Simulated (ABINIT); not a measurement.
An input for ABINIT 10.8.3.22 (patched build) (K2LiAlH6 (Fm-3m)):

```
acell 3*1.0 Angstrom
rprim 
  -0.000000000000 3.880349530400 3.880349530400
  3.880349530400 0.000000000000 3.880349530400
  3.880349530400 3.880349530400 0.000000000000
ntypat 4
znucl 19 3 13 1
natom 10
typat 1 1 2 3 4 4 4 4 4 4
xred 
  0.750000000000 0.750000000000 0.750000000000
  0.250000000000 0.250000000000 0.250000000000
  0.500000000000 0.500000000000 0.500000000000
  0.000000000000 -0.000000000000 -0.000000000000
  0.772107360000 0.227892640000 0.227892640000
  0.772107360000 0.227892640000 0.772107360000
  0.227892640000 0.772107360000 0.772107360000
  0.227892640000 0.772107360000 0.227892640000
  0.227892640000 0.227892640000 0.772107360000
  0.772107360000 0.772107360000 0.227892640000
pp_dirpath "pseudos"
pseudos "K.upf, Li.upf, Al.upf, H.upf"
ecut 33
ngkpt 2 2 2
nshiftk 1
shiftk 0 0 0
kptopt 1
chksymbreak 0
iscf -2
irdden 1
istwfk *1
nband 399
nbdbuf 36
tolwfr 1e-09
nstep 60
prtvol 0
indata_prefix "in"
outdata_prefix "out"
tmpdata_prefix "tmp"
```

```sh
abinit run.abi > log
```

Question: How long will it take on 1 MPI rank of Arm Neoverse V1, shared host, and how much memory?

It took 11 min; on shared hardware allow 5.6 min to 22 min. Peak host memory was 0.24 GiB.

[Paths, hosts, dates, memory and timing lines, banners, echoed tables and standing remarks are left out of the program output.]

[Logs are printed without paths, hosts, clocks, repeated set-up lines and the standing remarks that a program may print on its own settings, such as how far it seeks lower states.]

[Runs of the session that timed out or met a known fault of the program may be left out.]

[Hosts, paths, dates, database ids (printed as entryN), source tags and the programs' standing remarks are cut or masked in the printed files.]

[G0W0 gaps are taken among the corrected bands and points alone; a level outside them can change the order at an edge.]

[Where the unnamed code stands beside ABINIT at settings called matched, ABINIT's density can come from a denser mesh and the files from another edition; pairs whose starting gaps differed by over 0.03 eV were left out, so agreement reads better than it is.]
